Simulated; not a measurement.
# Lattice dynamics of CdS (Hawleyite, F-43m)

How does CdS (Hawleyite, F-43m) vibrate, and is this structure a minimum?

Calculated with an electronic-structure code; DFT PBE, scalar-relativistic, plane waves, PAW; PAW set soft_1.

### Step 1. The structure

It takes space group F-43m (No. 216, cubic). The conventional cell has a = 5.833 Å, b = 5.833 Å, c = 5.833 Å, α = 90.00°, β = 90.00°, γ = 90.00°. Nearest to Cd lie 4 S at 2.53 Å. Nearest to S lie 4 Cd at 2.53 Å. Farther neighbours and most contacts between anions are not listed.

### Step 2. Relaxation

The cell and atoms are relaxed, since residual forces and stress would shift the frequencies.

File input.yaml:

```yaml
crystal:
  lattice:
    - [0.0, 2.9165, 2.9165]
    - [2.9165, 0.0, 2.9165]
    - [2.9165, 2.9165, 0.0]
  atoms:
    - { symbol: Cd, position: [0.0, 0.0, 0.0] }
    - { symbol: S, position: [0.25, 0.25, 0.25] }
kpoints:
  mp_grid: { grid: [8, 8, 8] }
hamiltonian:
  xc: pbe
  pseudopotentials: { kind: paw, paw: { folder: soft_1 } }
scf:
  occupations: { method: gaussian, width: 0.02 }
output:
  forces: true
  stress: true
  eigenvalues: true
relax:
  adjacent_minimum: "off"
  f_tol: 0.005
  max_steps: 80
  cell: { stress_tol: 0.05 }
```

On the command line:

```bash
$ dft run input.yaml --threads 4 --pin off --max-ram 7168MiB --backend cpu --events-out ev --progress --plain --runs-dir out
```

Numbers of over 12 decimals in the logs are rounded to 6 here.

The program printed:

```text
Engine: dft, x86_64-unknown-linux-gnu
Pseudopotentials: kind: paw
Pseudopotential: Cd, paw, valence charge 20, recommended cutoff 420 eV (normal), soft_1/Cd.paw
Pseudopotential: S, paw, valence charge 6, recommended cutoff 420 eV (normal), soft_1/S.paw
Functional definition: PBE
  parameter kappa = 0.804
  parameter beta = 0.066725
  exchange = pbe_x(kappa = kappa, mu = beta*pi^2/3)
  correlation = pbe_c(beta = beta)
Crystal: 2 atoms, lattice volume = 49.615 Å³
Basis set: ecut = 420 eV, 941 PW (Γ), exchange–correlation on 60×60×60 points (8 copies of the dense FFT grid, shifted against one another)
Bands: 17, of which v1, the nominal top of the filled ones, is band 13 counted from 1 (12 counted from 0)
Symmetry: 24 space group operations
Space group: F-43m (ITA 216), of the structure as read, at distance tolerance 3.7e-5 Å
k-points: 29 of 512 (time reversal used)
Non-local potential: Cd, projectors of the file, l = 0: 3, l = 1: 2, l = 2: 2, l = 3: 1
Non-local potential: S, projectors of the file, l = 0: 2, l = 1: 2, l = 2: 1
PAW form: soft (Blöchl's): semilocal exchange-correlation on the pseudo side does not see the compensation charge
PAW one-centre angular grid: Cd, 590 points (default); XC on 64 Gauss nodes
PAW one-centre angular grid: S, 110 points (default); XC on 64 Gauss nodes
Initial density: superposition of atomic densities (chi_scale 0.1, normalization cell, long waves kept (reshape's long-wave potential 0.00 eV rms))
Initial wavefunctions: pseudopotential atomic-orbital guess
Functional: x = pbe(κ = 0.804, μ = 0.219515), c = pbe(β = 0.066725)
SCF iter   1: F=—  HF=-9157.955675 eV  |F-HF|=—  |Δ(HF+E_count)|=         —  Δρ=2.84e-2  dr2=3.52e-1  ethr=3.10e-3  ⟨swp⟩=5.6  Hψ=2713  notcnv=0
preconditioner: auto → none  [insulator: Δε(μ)=1.365 eV  Ē_g=12.600 eV  σ=0.020 eV  W_gap=1.00  n_scr=14 (ndim 8)  ℏωp=22.4 eV  f_vac=0.063  D(μ)=0.00/eV (n_scr^D=0)  ε∞_Penn≈4.2]
SCF iter   2: F=—  HF=-9157.876746 eV  |F-HF|=—  |Δ(HF+E_count)|=   7.89e-2  Δρ=1.18e-2  dr2=3.39e-2  ethr=1.35e-3  ⟨swp⟩=2.2  Hψ=1086  notcnv=0
SCF iter   3: F=—  HF=-9157.878035 eV  |F-HF|=—  |Δ(HF+E_count)|=   1.29e-3  Δρ=5.01e-3  dr2=6.27e-3  ethr=1.30e-4  ⟨swp⟩=3.0  Hψ=813  notcnv=0
SCF iter   4: F=—  HF=-9157.879250 eV  |F-HF|=—  |Δ(HF+E_count)|=   1.22e-3  Δρ=8.79e-4  dr2=4.69e-4  ethr=2.41e-5  ⟨swp⟩=3.0  Hψ=922  notcnv=0
SCF iter   5: F=—  HF=-9157.879086 eV  |F-HF|=—  |Δ(HF+E_count)|=   1.64e-4  Δρ=2.17e-4  dr2=8.74e-6  ethr=1.80e-6  ⟨swp⟩=2.0  Hψ=725  notcnv=0
SCF iter   6: F=—  HF=-9157.879096 eV  |F-HF|=—  |Δ(HF+E_count)|=   9.64e-6  Δρ=2.76e-5  dr2=2.91e-7  ethr=3.36e-8  ⟨swp⟩=2.0  Hψ=754  notcnv=0
SCF iter   7: F=-9157.879096 eV  HF=-9157.879096 eV  |F-HF|=1.07e-8  |Δ(HF+E_count)|=   1.44e-7  Δρ=5.71e-6  dr2=1.06e-8  ethr=3.85e-10  ⟨swp⟩=6.5  Hψ=2201  notcnv=0
SCF 1 converged in 7 iterations: F = -9157.879096 eV  dr2 = 1.06e-8
  greatest PAW one-centre occupation: 1.000 electrons in one spin orbital (limit 2), on the Cd atom at site 0 (counted from 0), in its partial waves of l = 0
relax step   1: F+E_penalty+E_count = -9157.87909569 eV  Δ(F+E_penalty+E_count) = +0.000e0 eV  max|allowed force component| = 1.573e-16 eV/Å  Δτ_max = 0.0000 Å  P = +2.866 GPa  Ω = 49.615 Å³  (7 SCF iters, dr2 threshold 1.00e-7 eV, accepted)
Crystal: 2 atoms, lattice volume = 51.927 Å³
Basis set: ecut = 420 eV, 965 PW (Γ), exchange–correlation on 60×60×60 points (8 copies of the dense FFT grid, shifted against one another)
Initial density: handed on by an earlier stage of this run
Initial wavefunctions: those handed on with the density
iter 1 solved again at ethr=4.55e-6 eV; its pass at ethr=3.10e-3 eV (dr2=1.18e-3 eV) is discarded
SCF iter   1: F=—  HF=-9157.899760 eV  |F-HF|=—  |Δ(HF+E_count)|=         —  Δρ=1.32e-3  dr2=1.22e-3  ethr=4.55e-6  ⟨swp⟩=2.1  Hψ=3385  notcnv=0
preconditioner: auto → none  [insulator: Δε(μ)=1.039 eV  Ē_g=12.181 eV  σ=0.020 eV  W_gap=1.00  n_scr=14 (ndim 8)  ℏωp=21.9 eV  f_vac=0.147  D(μ)=0.00/eV (n_scr^D=0)  ε∞_Penn≈4.2]
SCF iter   2: F=—  HF=-9157.899566 eV  |F-HF|=—  |Δ(HF+E_count)|=   1.94e-4  Δρ=4.98e-4  dr2=1.48e-4  ethr=4.55e-6  ⟨swp⟩=2.0  Hψ=793  notcnv=0
SCF iter   3: F=—  HF=-9157.899550 eV  |F-HF|=—  |Δ(HF+E_count)|=   1.60e-5  Δρ=2.84e-4  dr2=3.57e-5  ethr=5.70e-7  ⟨swp⟩=2.1  Hψ=661  notcnv=0
SCF iter   4: F=—  HF=-9157.899558 eV  |F-HF|=—  |Δ(HF+E_count)|=   7.23e-6  Δρ=6.11e-5  dr2=1.50e-6  ethr=1.37e-7  ⟨swp⟩=2.0  Hψ=732  notcnv=0
SCF iter   5: F=-9157.899558 eV  HF=-9157.899558 eV  |F-HF|=1.54e-7  |Δ(HF+E_count)|=   8.57e-8  Δρ=1.84e-5  dr2=1.19e-7  ethr=7.69e-10  ⟨swp⟩=6.7  Hψ=2433  notcnv=0
SCF 2 converged in 5 iterations: F = -9157.899558 eV  dr2 = 1.19e-7
relax step   2: F+E_penalty+E_count = -9157.89955779 eV  Δ(F+E_penalty+E_count) = -2.046e-2 eV  max|allowed force component| = 4.626e-17 eV/Å  Δτ_max = 0.0000 Å  P = +0.138 GPa  Ω = 51.927 Å³  energy of the carried Pulay correction = -3.970e-4 eV  (5 SCF iters, dr2 threshold 2.00e-7 eV, accepted)
Crystal: 2 atoms, lattice volume = 52.050 Å³
iter 1 solved again at ethr=1.87e-8 eV; its pass at ethr=3.10e-3 eV (dr2=4.87e-6 eV) is discarded
SCF iter   1: F=—  HF=-9157.899597 eV  |F-HF|=—  |Δ(HF+E_count)|=         —  Δρ=6.46e-5  dr2=3.00e-6  ethr=1.87e-8  ⟨swp⟩=3.0  Hψ=3161  notcnv=0
preconditioner: auto → none  [insulator: Δε(μ)=1.040 eV  Ē_g=12.168 eV  σ=0.020 eV  W_gap=1.00  n_scr=14 (ndim 8)  ℏωp=21.8 eV  f_vac=0.141  D(μ)=0.00/eV (n_scr^D=0)  ε∞_Penn≈4.2]
SCF iter   2: F=—  HF=-9157.899595 eV  |F-HF|=—  |Δ(HF+E_count)|=   2.70e-6  Δρ=2.80e-5  dr2=4.30e-7  ethr=1.16e-8  ⟨swp⟩=2.0  Hψ=754  notcnv=0
SCF iter   3: F=—  HF=-9157.899595 eV  |F-HF|=—  |Δ(HF+E_count)|=   1.98e-7  Δρ=1.57e-5  dr2=1.17e-7  ethr=1.65e-9  ⟨swp⟩=2.0  Hψ=666  notcnv=0
SCF iter   4: F=-9157.899595 eV  HF=-9157.899595 eV  |F-HF|=2.16e-9  |Δ(HF+E_count)|=   8.80e-8  Δρ=3.88e-6  dr2=5.95e-9  ethr=1.84e-10  ⟨swp⟩=6.0  Hψ=2308  notcnv=0
SCF 3 converged in 4 iterations: F = -9157.899595 eV  dr2 = 5.95e-9
relax step   3: F+E_penalty+E_count = -9157.89959492 eV  Δ(F+E_penalty+E_count) = -3.713e-5 eV  max|allowed force component| = 7.748e-17 eV/Å  Δτ_max = 0.0000 Å  P = +0.012 GPa  Ω = 52.050 Å³  energy of the carried Pulay correction = -4.176e-4 eV  (4 SCF iters, dr2 threshold 4.78e-8 eV, accepted)
Initial wavefunctions: pseudopotential atomic-orbital guess (no wavefunctions were taken with the density)
iter 1 solved again at ethr=1.96e-7 eV; its pass at ethr=3.10e-3 eV (dr2=5.09e-5 eV) is discarded
SCF iter   1: F=—  HF=-9157.899723 eV  |F-HF|=—  |Δ(HF+E_count)|=         —  Δρ=1.39e-4  dr2=7.00e-7  ethr=1.96e-7  ⟨swp⟩=4.1  Hψ=4189  notcnv=0
preconditioner: auto → none  [insulator: Δε(μ)=1.040 eV  Ē_g=12.168 eV  σ=0.020 eV  W_gap=1.00  n_scr=14 (ndim 8)  ℏωp=21.8 eV  f_vac=0.140  D(μ)=0.00/eV (n_scr^D=0)  ε∞_Penn≈4.2]
SCF iter   2: F=—  HF=-9157.899925 eV  |F-HF|=—  |Δ(HF+E_count)|=   2.02e-4  Δρ=6.67e-5  dr2=1.95e-7  ethr=2.69e-9  ⟨swp⟩=2.0  Hψ=870  notcnv=0
SCF iter   3: F=—  HF=-9157.899988 eV  |F-HF|=—  |Δ(HF+E_count)|=   6.28e-5  Δρ=2.22e-5  dr2=4.18e-8  ethr=7.49e-10  ⟨swp⟩=2.0  Hψ=736  notcnv=0
SCF iter   4: F=—  HF=-9157.899995 eV  |F-HF|=—  |Δ(HF+E_count)|=   6.47e-6  Δρ=4.20e-6  dr2=2.01e-9  ethr=1.61e-10  ⟨swp⟩=2.0  Hψ=841  notcnv=0
SCF iter   5: F=—  HF=-9157.899995 eV  |F-HF|=—  |Δ(HF+E_count)|=   2.18e-7  Δρ=1.11e-6  dr2=1.09e-10  ethr=7.75e-12  ⟨swp⟩=2.0  Hψ=754  notcnv=0
SCF iter   6: F=-9157.899995 eV  HF=-9157.899995 eV  |F-HF|=2.00e-11  |Δ(HF+E_count)|=   1.49e-8  Δρ=9.53e-8  dr2=3.18e-12  ethr=1.00e-12  ⟨swp⟩=6.8  Hψ=2268  notcnv=0
SCF 4 converged in 6 iterations: F = -9157.899995 eV  dr2 = 3.18e-12
relax step   4: F+E_penalty+E_count = -9157.89999487 eV  Δ(F+E_penalty+E_count) = -4.000e-4 eV  max|allowed force component| = 9.599e-17 eV/Å  Δτ_max = 0.0000 Å  P = +0.009 GPa  Ω = 52.050 Å³  stress off target by 9.30e-3 GPa  SCF on the basis re-selected at this cell (its energy is not comparable with the rows above)  (6 SCF iters)
basis re-selected at this cell: Δ(F+E_penalty+E_count) = -4.000e-4 eV, ΔP = -0.002 GPa vs the last step (what re-selecting the basis moved, of the pressure what is left beyond the Pulay correction that the steps carried, after the strain that the cell walked since its last selection, with what the two solves' SCF thresholds leave and, on support functions, any second-order correction that the steps lacked; it is no m [...]
SCF converged after 6 iterations
Free energy (F): -9157.899995 eV
Harris-Foulkes:  -9157.899995 eV  (|F-HF|=2.00e-11)
Internal energy: -9157.899995 eV  (E = F + TS)
E sigma→0 (E₀):  -9157.899995 eV
Fermi energy:    6.771939 eV
--- Per-component energies (eV) ---
  E_band       = -520.719125
  E_kinetic    = 545.207759
  E_local      = -4109.851736  (includes V_loc(G=0)·N_el)
  E_nonlocal   = 154.598846
  E_hartree    = 1867.158500
  E_xc         = -245.201997
  E_vxc        = -278.379274  (∫ρ·V_xc dr)
  E_paw        = -4707.674341  (= ΣΔE_a)
  E_vpaw       = -566.612174  (= ΣTr[D̂ρ^β])
  E_aug_tail   = 0.000355  (compensation charges beyond the density's cutoff)
  E_ewald      = -2662.137380
  E_smearing   = -0.000000  (= −TS)
  E_closure    = 0.000000  (closes the sum)
  Σ components = -9157.899995   (vs F -9157.899995, Δ=0.00e0)
--- Forces (eV/Å), atoms counted from 1 ---
  atom   1  Cd     0.00000000    -0.00000000    -0.00000000
  atom   2  S     -0.00000000     0.00000000     0.00000000
  max |Σ_I F_I| component: 9.48e-17 eV/Å
--- Stress (GPa, compression-positive) ---
        0.009299      -0.000000       0.000000
       -0.000000       0.009299       0.000000
        0.000000       0.000000       0.009299
  P = ⅓ Tr σ = 0.0093 GPa (0.093 kbar)
--- Band table (eV; the first three rows and the last of 29) ---
  k-point 0: bands = [... 9 lower, -0.8927, 6.2516, 6.2516, 6.2516, 7.2919, 12.7854, 12.7854, 12.7854]
  k-point 1: bands = [... 9 lower, -0.8936, 5.2592, 6.1409, 6.1409, 8.1248, 12.5124, 12.9709, 12.9709]
  k-point 2: bands = [... 9 lower, -0.8888, 3.8738, 5.8907, 5.8907, 8.9251, 12.4714, 13.2618, 13.2618]
  k-point 28: bands = [... 9 lower, -0.3370, 2.5778, 4.1936, 4.2314, 11.4678, 11.6881, 13.3804, 14.2887]
--- Relaxed structure (3 steps of the walk, 3 accepted, 1 SCFs on fresh bases) ---
  F+E_penalty+E_count = -9157.89999487 eV   max|allowed force component| = 9.599e-17 eV/Å   (the final SCF, on the basis selected at the relaxed cell)
  cell:  # Å, volume = 52.0496 Å³
    - [0, 2.963438, 2.963438]
    - [2.963438, 0, 2.963438]
    - [2.963438, 2.963438, 0]
  atoms:
    - { symbol: Cd, position: [0, 0, 0] }
    - { symbol: S, position: [0.25, 0.25, 0.25] }
```

Run time: 13 s. Hardware: 4 threads of Intel Xeon at 2.50GHz (Skylake/Cascade Lake), shared host; peak memory 0.38 GiB; 25 s of CPU time.

Relaxation path:

| step | energy less that of the first step (eV) | largest force component (eV/Å) | pressure (GPa) | volume (Å³) |
| --- | --- | --- | --- | --- |
| 1 | 0.0000 | 0.0000 | 2.87 | 49.62 |
| 2 | -0.0205 | 0.0000 | 0.14 | 51.93 |
| 3 | -0.0205 | 0.0000 | 0.01 | 52.05 |
| 4* | -0.0209 | 0.0000 | 0.01 | 52.05 |

Relaxation steps marked * repeat the geometry before them on a plane-wave basis chosen anew for their cell, so energy and pressure can jump there.

The run keeps the 24 symmetry operations that it works with, so distortions that break them were not tested.

| conventional cell, symmetrised | before | after | change |
| --- | --- | --- | --- |
| a (Å) | 5.833 | 5.927 | +1.6 % |
| b (Å) | 5.833 | 5.927 | +1.6 % |
| c (Å) | 5.833 | 5.927 | +1.6 % |
| volume (Å³/atom) | 24.81 | 26.02 | +4.9 % |

The relaxed structure:

```xyz
2
Lattice="0.0000 2.9634 2.9634 2.9634 0.0000 2.9634 2.9634 2.9634 0.0000" Properties=species:S:1:pos:R:3 pbc="T T T"
Cd    0.0000    0.0000    0.0000
S     1.4817    1.4817    1.4817
```

This step gave:

| Property | Result |
| --- | --- |
| pressure | 0.009299 GPa |
| gap on the k-mesh | 1.040 eV |
| volume per atom | 26.02 Å³ |
| direct gap on mesh | 1.040 eV |

In this step the volume went from 24.81 to 26.02 Å³/atom.

### Step 3. Tight relaxation

Phonons need a cell at rest on their own settings, so the relaxation is repeated with tight tolerances on forces and stress, using the mesh and the filling of the phonon run that follows.

input.yaml, the sections that differ from step 2:

```yaml
crystal:
  lattice:
    - [0.0, 2.9634375818, 2.9634375818]
    - [2.9634375818, 0.0, 2.9634375818]
    - [2.9634375818, 2.9634375818, 0.0]
  atoms:
    - { symbol: Cd, position: [0.0, 0.0, 0.0] }
    - { symbol: S, position: [0.25, 0.25, 0.25] }
scf:
  occupations: { method: fixed }
relax:
  adjacent_minimum: "off"
  f_tol: 0.001
  max_steps: 60
  cell: { stress_tol: 0.01 }
# kpoints, hamiltonian, output: as in step 2
```

The program printed:

```text
[...]
Crystal: 2 atoms, lattice volume = 52.050 Å³
Basis set: ecut = 420 eV, 965 PW (Γ), exchange–correlation on 60×60×60 points (8 copies of the dense FFT grid, shifted against one another)
Bands: 17, of which v1, the nominal top of the filled ones, is band 13 counted from 1 (12 counted from 0)
Symmetry: 24 space group operations
[...]
k-points: 29 of 512 (time reversal used)
[...]
k-point 28: bands = [... 9 lower, -0.3370, 2.5778, 4.1936, 4.2314, 11.4678, 11.6881, 13.3804, 14.2887]
--- Relaxed structure (1 steps of the walk, 1 accepted, 1 SCFs on fresh bases) ---
[...]
cell:  # Å, volume = 52.0496 Å³
    - [0.0, 2.9634375818, 2.9634375818]
    - [2.9634375818, 0.0, 2.9634375818]
    - [2.9634375818, 2.9634375818, 0.0]
  atoms:
    - { symbol: Cd, position: [0.0, 0.0, 0.0] }
    - { symbol: S, position: [0.25, 0.25, 0.25] }
[key lines of the parts left out:]
SCF converged after 7 iterations
Free energy (F): -9157.899995 eV
Fermi energy:    6.251583 eV
P = ⅓ Tr σ = 0.0093 GPa (0.093 kbar)
```

Wall time 13 s (4 threads); peak memory 0.37 GiB; 14 s of CPU time.

Little changed from the start: no atom moved by 0.005 Å and no cell edge by 0.1 %.

Numbers from this step:

```yaml
pressure: 0.009302 GPa
```

The forces vanish by symmetry and the pressure is 0.009 GPa, within the tolerances set. The cell now holds 26.02 Å³/atom.

[end of part 1 of 2]

[Logs are printed without paths, hosts, clocks, repeated set-up lines and the standing remarks that a program may print on its own settings, such as how far it seeks lower states.]

[Hosts, paths, dates, database ids (printed as entryN), source tags and the programs' standing remarks are cut or masked in the printed files.]
